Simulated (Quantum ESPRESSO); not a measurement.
Entries from a set of simulations; values are calculated unless marked as measured. Some values are withheld and marked by numbers in brackets.

## CsPbBr3 (Pm-3m): zone-centre phonons

It takes space group Pm-3m (No. 221, cubic). Conventional cell: a = 5.781 Å, b = 5.781 Å, c = 5.781 Å, α = 90.00°, β = 90.00°, γ = 90.00°. Cs has 12 Br at 4.09 Å nearest. Nearest to Pb lie 6 Br at 2.89 Å. Nearest to Br lie 2 Pb at 2.89 Å and 4 Cs at 4.09 Å. Farther neighbours and most contacts between anions are not listed.

- method: DFT LDA, scalar-relativistic, plane waves, PseudoDojo norm-conserving pseudopotentials
- program: Quantum ESPRESSO 7.5
- settings of one run: cutoff 62 Ry, 4×4×4 k-mesh, fixed occupations, response threshold 1.00e-18, field response on, q point (0, 0, 0)
- notes: The field response is not converged in its k mesh. ε∞, the Born charges and what follows from them are probably not converged in the k mesh. These are harmonic frequencies at zero temperature: anharmonic shifts and linewidths and thermal expansion are left out. Spin-orbit coupling is left out, which can matter for the heavy elements here.
- space group after relaxation: Pm-3m
- volume per atom: 38.6 Å³
- gap on the k-mesh: 1.19 eV
- highest optical zone-centre mode (no LO-TO term): [1]
- lowest optical zone-centre mode: -28.0 cm⁻¹
- highest mode moved by the LO-TO term (probably not converged in the k mesh): 173.3 cm⁻¹
- mean high-frequency dielectric constant (probably not converged in the k mesh): 7.70
- largest Born charge in size (third of the trace) (probably not converged in the k mesh): 4.35 e
- imaginary optical modes at the zone centre (no q mesh in this session): yes

**Question.** What are the withheld values?

[1] highest optical zone-centre mode (no LO-TO term) (CsPbBr3): 114.4 cm⁻¹. At the LDA level the optical modes of CsPbBr3 (Pm-3m) at the zone centre (no LO-TO term) run from 28i to 114 cm⁻¹, so the structure is a saddle point, with 6 modes beyond 10i cm⁻¹ there.

Measured cost of this study's runs, whether or not they are used above (LDA, CsPbBr3, 5 atoms, k-mesh 4×4×4), on shared hosts:

| program | run | cutoff | hardware | runs | wall time |
| --- | --- | --- | --- | --- | --- |
| Quantum ESPRESSO's pw.x | SCF | 62 Ry | 4 MPI ranks of Intel Xeon at 2.70GHz | 2 | 22 to 26 s each |
| Quantum ESPRESSO's pw.x | cell relaxation | 74 Ry | 4 MPI ranks of Intel Xeon at 2.70GHz | 1 | 3.1 min |
| Quantum ESPRESSO's ph.x | phonons by linear response | 62 Ry | 4 MPI ranks of Intel Xeon at 2.70GHz | 1 | 17 min |
| Quantum ESPRESSO's dynmat.x | zone-centre modes, IR and Raman | 62 Ry | 1 thread of Intel Xeon at 2.70GHz | 3 | 0.7 to 1.3 s each |
| Quantum ESPRESSO's dynmat.x | zone-centre modes, IR and Raman (altered settings) | 62 Ry | 1 thread of Intel Xeon at 2.70GHz | 1 | 2.8 s |

Each time is that of one step. Some steps read the files of earlier runs, which need not all be listed here.

[Hosts, paths, dates, database ids (printed as entryN), source tags and the programs' standing remarks are cut or masked in the printed files.]
